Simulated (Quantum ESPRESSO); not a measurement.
# Bands by layer and vacuum level of trilayer T-SnS2, part 7 of 7

How far below the vacuum do the levels of trilayer T-SnS2 lie, and where along the normal do they sit?

Quantum ESPRESSO 7.5; DFT, PBEsol, plane waves, ultrasoft GBRV pseudopotentials, scalar-relativistic (the session's first sound run).

So far. Step 2 (The crystal that the slab is cut from): At this level the gap is 1.37 eV on the k-mesh of the self-consistent run, which can miss the band edges.

**10. Other settings: self-consistent run**

This step: DFT, PBEsol, plane waves, ultrasoft GBRV pseudopotentials, scalar-relativistic; changed: smearing = "mp", degauss = 0.00735, diagonalization = "rmm-davidson" (Quantum ESPRESSO 7.5).

Some settings are changed to see whether the read-outs move.

Input file scf.in:

```
&control
  calculation = 'scf'
  prefix = 'pes'
  outdir = './tmp'
  pseudo_dir = './pp'
  tprnfor = .true.
/
&system
  ibrav = 0
  nat = 9
  ntyp = 2
  ecutwfc = 40.0
  ecutrho = 200.0
  occupations = 'smearing'
  nbnd = 51
  smearing = 'mp'
  degauss = 0.00735
/
&electrons
  conv_thr = 5.4e-08
  mixing_beta = 0.3
  electron_maxstep = 120
  mixing_mode = 'local-TF'
  diagonalization = 'rmm-davidson'
/
ATOMIC_SPECIES
S 32.0600 s_pbesol_v1.4.uspp.F.UPF
Sn 118.7100 sn_pbesol_v1.4.uspp.F.UPF
CELL_PARAMETERS angstrom
 3.638999790 0.000000000 0.000000000
 -1.819499890 3.151464790 0.000000000
 0.000000000 0.000000000 29.669998890
ATOMIC_POSITIONS crystal
S 0.333333330 0.666666670 0.737481100
Sn 0.000000000 0.000000000 0.687873520
S 0.666666670 0.333333330 0.638305830
S 0.333333330 0.666666670 0.549509420
Sn 0.000000000 0.000000000 0.500000000
S 0.666666670 0.333333330 0.450490580
S 0.333333330 0.666666670 0.361694170
Sn 0.000000000 0.000000000 0.312126480
S 0.666666670 0.333333330 0.262518900
K_POINTS automatic
12 12 1 0 0 0
```

Started as:

```
$ OMP_NUM_THREADS=1 mpirun -n 4 pw.x -nk 4 -in scf.in > scf.out
```

What it wrote:

```text
[banner, memory and clock lines left out]
Program PWSCF v.7.5 starts

          URL

     Message from routine setup:
     using ibrav=0 with symmetry is DISCOURAGED, use correct ibrav instead

     G-vector sticks info

     bravais-lattice index     =            0
     lattice parameter (alat)  =       6.8767  a.u.
     unit-cell volume          =    2296.1942 (a.u.)^3
     number of atoms/cell      =            9
     number of atomic types    =            2
     number of electrons       =        78.00
     number of Kohn-Sham states=           51
     kinetic-energy cutoff     =      40.0000  Ry
     charge density cutoff     =     200.0000  Ry
     scf convergence threshold =      5.4E-08
     mixing beta               =       0.3000
     number of iterations used =            8  local-TF  mixing
     Exchange-correlation= SLA  PW   PSX  PSC
                           (   1   4  10   8   0   0   0)

     celldm(1)=   6.876713  celldm(2)=   0.000000  celldm(3)=   0.000000
     celldm(4)=   0.000000  celldm(5)=   0.000000  celldm(6)=   0.000000

     crystal axes: (cart. coord. in units of alat)
               a(1) = (   1.000000   0.000000   0.000000 )
               a(2) = (  -0.500000   0.866025   0.000000 )
               a(3) = (   0.000000   0.000000   8.153339 )

     reciprocal axes: (cart. coord. in units 2 pi/alat)
               b(1) = (  1.000000  0.577351 -0.000000 )
               b(2) = (  0.000000  1.154701  0.000000 )
               b(3) = (  0.000000 -0.000000  0.122649 )

     PseudoPot. # 1 for S  read from file:
     ./pp/s_pbesol_v1.4.uspp.F.UPF
     Pseudo is Ultrasoft + core correction, Zval =  6.0
     Generated by new atomic code, or converted to UPF format
     Using radial grid of  907 points,  6 beta functions with:
                l(1) =   0
                l(2) =   0
                l(3) =   1
                l(4) =   1
                l(5) =   2
                l(6) =   2
     Q(r) pseudized with  8 coefficients,  rinner =    1.300   1.300   1.300
                                                       1.300   1.300

     PseudoPot. # 2 for Sn read from file:
     ./pp/sn_pbesol_v1.4.uspp.F.UPF
     Pseudo is Ultrasoft + core correction, Zval = 14.0
     Generated by new atomic code, or converted to UPF format
     Using radial grid of  891 points,  6 beta functions with:
                l(1) =   0
                l(2) =   0
                l(3) =   1
                l(4) =   1
                l(5) =   2
                l(6) =   2
     Q(r) pseudized with  8 coefficients,  rinner =    1.350   1.350   1.350
                                                       1.350   1.350

     atomic species   valence    mass     pseudopotential
     S                 6.00    32.06000     S ( 1.00)
     Sn               14.00   118.71000     Sn( 1.00)

     12 Sym. Ops., with inversion, found

   Cartesian axes

     site n.     atom                  positions (alat units)
         1        S      tau(   1) = (  -0.0000000   0.5773500   6.0129334  )
         2        Sn     tau(   2) = (   0.0000000   0.0000000   5.6084660  )
         3        S      tau(   3) = (   0.5000000   0.2886750   5.2043238  )
         4        S      tau(   4) = (  -0.0000000   0.5773500   4.4803366  )
         5        Sn     tau(   5) = (   0.0000000   0.0000000   4.0766695  )
         6        S      tau(   6) = (   0.5000000   0.2886750   3.6730024  )
         7        S      tau(   7) = (  -0.0000000   0.5773500   2.9490152  )
         8        Sn     tau(   8) = (   0.0000000   0.0000000   2.5448730  )
         9        S      tau(   9) = (   0.5000000   0.2886750   2.1404056  )

     number of k points=    19  Methfessel-Paxton smearing, width (Ry)=  0.0073
                       cart. coord. in units 2pi/alat
        k(    1) = (   0.0000000   0.0000000   0.0000000), wk =   0.0138889
        k(    2) = (   0.0000000   0.0962251   0.0000000), wk =   0.0833333
        k(    3) = (   0.0000000   0.1924502   0.0000000), wk =   0.0833333
        k(    4) = (   0.0000000   0.2886753   0.0000000), wk =   0.0833333
        k(    5) = (   0.0000000   0.3849004   0.0000000), wk =   0.0833333
        k(    6) = (   0.0000000   0.4811254   0.0000000), wk =   0.0833333
        k(    7) = (   0.0000000  -0.5773505   0.0000000), wk =   0.0416667
        k(    8) = (   0.0833333   0.1443376   0.0000000), wk =   0.0833333
        k(    9) = (   0.0833333   0.2405627   0.0000000), wk =   0.1666667
        k(   10) = (   0.0833333   0.3367878   0.0000000), wk =   0.1666667
        k(   11) = (   0.0833333   0.4330129   0.0000000), wk =   0.1666667
        k(   12) = (   0.0833333   0.5292380   0.0000000), wk =   0.1666667
        k(   13) = (   0.1666667   0.2886753   0.0000000), wk =   0.0833333
        k(   14) = (   0.1666667   0.3849004   0.0000000), wk =   0.1666667
        k(   15) = (   0.1666667   0.4811254   0.0000000), wk =   0.1666667
        k(   16) = (   0.1666667   0.5773505   0.0000000), wk =   0.0833333
        k(   17) = (   0.2500000   0.4330129   0.0000000), wk =   0.0833333
        k(   18) = (   0.2500000   0.5292380   0.0000000), wk =   0.1666667
        k(   19) = (   0.3333333   0.5773505   0.0000000), wk =   0.0277778

     Dense  grid:   109777 G-vectors     FFT dimensions: (  32,  32, 256)

     Smooth grid:    78375 G-vectors     FFT dimensions: (  27,  27, 225)

     Initial potential from superposition of free atoms

     starting charge      74.9997, renormalised to      78.0000

     negative rho (up, down):  2.241E-04 0.000E+00
     Starting wfcs are   51 randomized atomic wfcs

     per-process dynamical memory:   122.7 Mb

     Self-consistent Calculation

     iteration #  1     ecut=    40.00 Ry     beta= 0.30
     Davidson diagonalization with overlap
     ethr =  1.00E-02,  avg # of iterations =  3.2

     negative rho (up, down):  3.778E-05 0.000E+00

     total energy              =    -621.41499539 Ry
     estimated scf accuracy    <       1.52690032 Ry

     iteration #  2     ecut=    40.00 Ry     beta= 0.30
     Davidson diagonalization with overlap
     ethr =  1.96E-03,  avg # of iterations =  1.3

     negative rho (up, down):  3.196E-04 0.000E+00

     total energy              =    -620.83094143 Ry
     estimated scf accuracy    <       1.00277083 Ry

     iteration #  3     ecut=    40.00 Ry     beta= 0.30
     RMM-DIIS diagonalization
     ethr =  1.29E-03,  avg # of iterations =  3.1

     negative rho (up, down):  3.512E-04 0.000E+00

     total energy              =    -621.04975553 Ry
     estimated scf accuracy    <       0.03440816 Ry

[...]
total energy              =    -621.06221019 Ry
     estimated scf accuracy    <       0.00012610 Ry

     iteration # 12     ecut=    40.00 Ry     beta= 0.30
     RMM-DIIS diagonalization
     ethr =  1.62E-07,  avg # of iterations =  3.0

     negative rho (up, down):  2.526E-05 0.000E+00

     total energy              =    -621.06224524 Ry
     estimated scf accuracy    <       0.00001494 Ry

     iteration # 13     ecut=    40.00 Ry     beta= 0.30
     RMM-DIIS diagonalization
     ethr =  1.92E-08,  avg # of iterations =  3.5

     negative rho (up, down):  2.524E-05 0.000E+00

     total energy              =    -621.06224270 Ry
     estimated scf accuracy    <       0.00002596 Ry

     iteration # 14     ecut=    40.00 Ry     beta= 0.30
     RMM-DIIS diagonalization
     ethr =  1.92E-08,  avg # of iterations =  3.1

     negative rho (up, down):  1.008E-05 0.000E+00

     total energy              =    -621.06224319 Ry
     estimated scf accuracy    <       0.00000423 Ry

     iteration # 15     ecut=    40.00 Ry     beta= 0.30
     Davidson diagonalization with overlap
     ethr =  5.43E-09,  avg # of iterations =  2.7

     negative rho (up, down):  2.029E-05 0.000E+00

     total energy              =    -621.06224352 Ry
     estimated scf accuracy    <       0.00000295 Ry

     iteration # 16     ecut=    40.00 Ry     beta= 0.30
     RMM-DIIS diagonalization
     ethr =  3.78E-09,  avg # of iterations =  3.1

     negative rho (up, down):  1.657E-05 0.000E+00

     total energy              =    -621.06224395 Ry
     estimated scf accuracy    <       0.00000030 Ry

     iteration # 17     ecut=    40.00 Ry     beta= 0.30
     RMM-DIIS diagonalization
     ethr =  3.86E-10,  avg # of iterations =  3.6

     negative rho (up, down):  1.382E-05 0.000E+00

     total energy              =    -621.06224400 Ry
     estimated scf accuracy    <       0.00000018 Ry

     iteration # 18     ecut=    40.00 Ry     beta= 0.30
     RMM-DIIS diagonalization
     ethr =  2.27E-10,  avg # of iterations =  3.0

     negative rho (up, down):  2.567E-05 0.000E+00

     total energy              =    -621.06224425 Ry
     estimated scf accuracy    <       0.00000010 Ry

     iteration # 19     ecut=    40.00 Ry     beta= 0.30
     RMM-DIIS diagonalization
     ethr =  1.26E-10,  avg # of iterations =  2.8

     negative rho (up, down):  5.917E-05 0.000E+00

     End of self-consistent calculation

          k = 0.0000 0.0000 0.0000 (  9677 PWs)   bands (ev):

   -19.6522 -19.6522 -19.6472 -19.6472 -19.6472 -19.6472 -19.6067 -19.6011
   -19.6010 -19.5773 -19.5773 -19.5725 -19.5725 -19.5725 -19.5725 -12.7084
   -12.5752 -12.4733 -10.9819 -10.7237 -10.5203  -4.5392  -4.0033  -3.4150
    -0.6082   0.2225   0.4508   0.4508   0.5280   0.5280   0.5886   0.5886
     0.8436   0.8436   0.9559   0.9559   1.0173   1.0173   1.1111   3.2482
     3.7784   4.2913   4.7505   4.8210   4.8441   6.2818   6.2818   6.4569
     6.4569   6.6023   6.6023

          k = 0.0000 0.0962 0.0000 (  9702 PWs)   bands (ev):

   -19.6569 -19.6518 -19.6518 -19.6478 -19.6428 -19.6428 -19.6033 -19.5977
   -19.5977 -19.5805 -19.5771 -19.5756 -19.5756 -19.5722 -19.5722 -12.6288
   -12.4960 -12.3946 -10.9181 -10.6636 -10.4640  -4.5117  -4.0110  -3.4848
    -0.6518  -0.2639  -0.0428  -0.0099   0.1972   0.2964   0.3418   0.3682
     0.5695   0.6299   0.7496   0.8973   1.0256   1.1008   1.2297   3.6894
     3.9964   4.2721   5.1544   5.2267   5.2739   6.3497   6.4098   6.4499
     6.5176   6.6371   6.7949

          k = 0.0000 0.1925 0.0000 (  9780 PWs)   bands (ev):

   -19.6709 -19.6656 -19.6656 -19.6367 -19.6316 -19.6316 -19.5957 -19.5903
   -19.5903 -19.5858 -19.5809 -19.5809 -19.5752 -19.5705 -19.5705 -12.3933
   -12.2621 -12.1624 -10.7389 -10.4968 -10.3100  -4.4715  -4.0902  -3.7445
    -1.4417  -1.2806  -0.9482  -0.4325  -0.3400  -0.2572  -0.1415  -0.0574
[...]
7.0610   7.1163   7.2449

          k = 0.0000 0.2887 0.0000 (  9786 PWs)   bands (ev):

[...]
7.4592   7.6867   7.7125

          k = 0.0000 0.3849 0.0000 (  9810 PWs)   bands (ev):

[...]
7.6460   7.6470   7.9673

          k = 0.0000 0.4811 0.0000 (  9832 PWs)   bands (ev):

[...]
7.3591   7.6787   7.7182

          k = 0.0000-0.5774 0.0000 (  9846 PWs)   bands (ev):

[...]
7.3990   7.4582   7.6741

          k = 0.0833 0.1443 0.0000 (  9731 PWs)   bands (ev):

[...]
6.9955   7.0296   7.0395

          k = 0.0833 0.2406 0.0000 (  9768 PWs)   bands (ev):

[...]
7.3744   7.4414   7.6410

          k = 0.0833 0.3368 0.0000 (  9818 PWs)   bands (ev):

[...]
7.4407   7.6350   7.9715

          k = 0.0833 0.4330 0.0000 (  9830 PWs)   bands (ev):

[...]
7.4615   7.6585   7.8063

          k = 0.0833 0.5292 0.0000 (  9835 PWs)   bands (ev):

[...]
7.4776   7.5426   7.6975

          k = 0.1667 0.2887 0.0000 (  9803 PWs)   bands (ev):

[...]
7.5156   7.8757   7.9496

          k = 0.1667 0.3849 0.0000 (  9843 PWs)   bands (ev):

[...]
7.6658   7.8449   8.0025

          k = 0.1667 0.4811 0.0000 (  9844 PWs)   bands (ev):

[...]
7.5078   7.8395   7.9759

          k = 0.1667 0.5774 0.0000 (  9813 PWs)   bands (ev):

[...]
7.5742   7.7052   7.9424

          k = 0.2500 0.4330 0.0000 (  9833 PWs)   bands (ev):

[...]
8.0387   8.2595   8.3600

          k = 0.2500 0.5292 0.0000 (  9842 PWs)   bands (ev):

[...]
-1.6131  -0.4458  -0.0387   0.2422   0.4958   0.8136   0.9609   3.2470
     3.6971   4.0943   6.5375   6.7683   7.0848   7.3124   7.7814   7.8838
     8.1500   8.3143   8.4113

          k = 0.3333 0.5774 0.0000 (  9807 PWs)   bands (ev):

   -19.6773 -19.6773 -19.6716 -19.6716 -19.6710 -19.6710 -19.5769 -19.5769
   -19.5727 -19.5727 -19.5727 -19.5727 -19.5518 -19.5464 -19.5464 -10.1414
   -10.1414 -10.1173 -10.1173 -10.0516 -10.0516  -6.0785  -6.0066  -5.9656
    -3.0126  -3.0126  -2.7049  -2.7049  -2.4976  -2.3937  -2.3937  -2.2461
    -2.0323  -0.2397  -0.2397   0.3608   0.3608   0.9003   0.9003   3.1507
     3.7049   4.2528   6.6409   6.6409   7.2631   7.2631   7.9950   7.9950
     8.2821   8.6351   8.9171

     the Fermi energy is     1.7746 ev

!    total energy              =    -621.06224433 Ry
     estimated scf accuracy    <       0.00000004 Ry
     smearing contrib. (-TS)   =       0.00000000 Ry
     internal energy E=F+TS    =    -621.06224433 Ry

     The total energy is F=E-TS. E is the sum of the following terms:
     one-electron contribution =   -3817.54159383 Ry
     hartree contribution      =    1938.68492828 Ry
     xc contribution           =    -178.11408950 Ry
     ewald contribution        =    1435.90851072 Ry

     convergence has been achieved in  19 iterations

     negative rho (up, down):  5.917E-05 0.000E+00

     Forces acting on atoms (cartesian axes, Ry/au):

     atom    1 type  1   force =     0.00000000   -0.00000000    0.00231199
     atom    2 type  2   force =     0.00000000   -0.00000000    0.00291627
     atom    3 type  1   force =    -0.00000000   -0.00000000    0.00074081
     atom    4 type  1   force =     0.00000000    0.00000000    0.00019169
     atom    5 type  2   force =     0.00000000    0.00000000    0.00000000
     atom    6 type  1   force =     0.00000000   -0.00000000   -0.00019169
     atom    7 type  1   force =     0.00000000    0.00000000   -0.00074081
     atom    8 type  2   force =     0.00000000    0.00000000   -0.00291627
     atom    9 type  1   force =     0.00000000    0.00000000   -0.00231199

     Total force =     0.005373     Total SCF correction =     0.000202

     XML data file, charge density, pseudopotentials, collected wavefunctions

                                        0.00s GPU  (     417 calls)
```

It took 2.3 min on 4 MPI ranks of Arm Neoverse V1, shared host.

Numbers from this step:

| Property | Result |
| --- | --- |
| free energy | -8449.9823 eV |
| Fermi energy | 1.775 eV |
| gap on the k-mesh | 1.309 eV |

Against step 4, the gap on the k-mesh stays at 1.31 eV and the free energy stays within 0.05 meV an atom. The gap on the k-mesh moves by under 1 % between these two settings.

**11. Other settings: planar potential**

pp.x writes the bare plus Hartree potential and average.x takes its planar mean, whose flat part in the vacuum is the vacuum level.

Input file pp.in:

```
&inputpp
  prefix = 'pes'
  outdir = './tmp'
  filplot = 'v.dat'
  plot_num = 11
/
```

Input file average.in:

```
1
v.dat
1.0
400
3
3.779
```

Started as:

```
$ OMP_NUM_THREADS=1 pp.x -in pp.in > pp.out
$ OMP_NUM_THREADS=1 average.x < average.in > average.out
```

What it wrote:

```text
[banner, memory and clock lines left out]
Program POST-PROC v.7.5 starts

          URL

     ./tmp/pes.save/

     IMPORTANT: XC functional enforced from input :
     Exchange-correlation= PBESOL
                           (   1   4  10   8   0   0   0)
     Any further DFT definition will be discarded
     Please, verify this is what you really want

     G-vector sticks info

     negative rho (up, down):  5.917E-05 0.000E+00

     Calling punch_plot, plot_num =  11
     Writing data to file  v.dat
     Message from routine chdens:
     namelist plot not found or invalid, exiting
```

Run time: 2.5 s. Hardware: 1 MPI rank.

This step gave:

```
ionisation potential, upper face                                    : 6.504 eV
upper vacuum level less the lowest empty level (Kohn–Sham affinity) : 5.195 eV
ionisation potential, lower face                                    : 6.504 eV
```

The planar mean, electrostatic potential oscillates, so the rows of the table below give means over windows of 1 Å about each position, cut where the curve ends. Its maxima inside the range that stand out by 2 % of the span (Å: eV): 8.4: -4.98, 10.1: -5.00, 12.0: 5.25, 14.0: -5.06, 15.7: -5.06, 17.7: 5.25, 19.6: -5.00, 21.3: -4.98. Its minima: 7.9: -9.11, 9.3: -12.5, 10.7: -9.16, 13.4: -9.17, 14.8: -12.6, 16.2: -9.17, 19.0: -9.16, 20.4: -12.5, 21.8: -9.11.

From the valence-band maximum. Planar mean, electrostatic potential against z; means over each step:

```
z (Å)  planar mean, electrostatic potential (eV)
    0                                       6.50
    1                                       6.50
    2                                       6.50
    3                                       6.50
    4                                       6.50
    5                                       6.49
    6                                       6.29
    7                                       1.94
    8                                      -7.21
    9                                      -9.99
   10                                      -7.17
   11                                      -4.85
   12                                       4.61
   13                                      -3.70
   14                                      -7.00
   15                                      -10.5
   16                                      -7.18
   17                                      0.660
   18                                       3.19
   19                                      -7.12
   20                                      -9.00
   21                                      -7.78
   22                                      -6.20
   23                                       4.73
   24                                       6.43
   25                                       6.50
   26                                       6.50
   27                                       6.50
   28                                       6.50
   29                                       6.50
```

**12. Summary of results**

| Quantity | Value |
| --- | --- |
| ionisation potential | 6.50 eV |
| electron affinity (Kohn–Sham) | 5.19 eV |

What this shows: The valence top of trilayer T-SnS2 lies 6.50 eV below the vacuum and the lowest empty level 5.19 eV without spin–orbit coupling (6.49 and 5.19 eV with it). The gap on the path is indirect, from a point between K and Γ to a point between Γ and M. The in-plane lattice is the parent's, not this functional's own, and band edges are sensitive to such strain. The affinity uses the Kohn–Sham gap, which is too small, so the true affinity is lower and the true ionisation potential usually higher.

[Logs are printed without paths, hosts, clocks, repeated set-up lines and the standing remarks that a program may print on its own settings, such as how far it seeks lower states.]

[Hosts, paths, dates, database ids (printed as entryN), source tags and the programs' standing remarks are cut or masked in the printed files.]

[Maps of the electrostatic potential energy from the unnamed code leave out the sawtooth potential of an applied field or a dipole correction, so their vacuum need not be flat; work functions include it.]
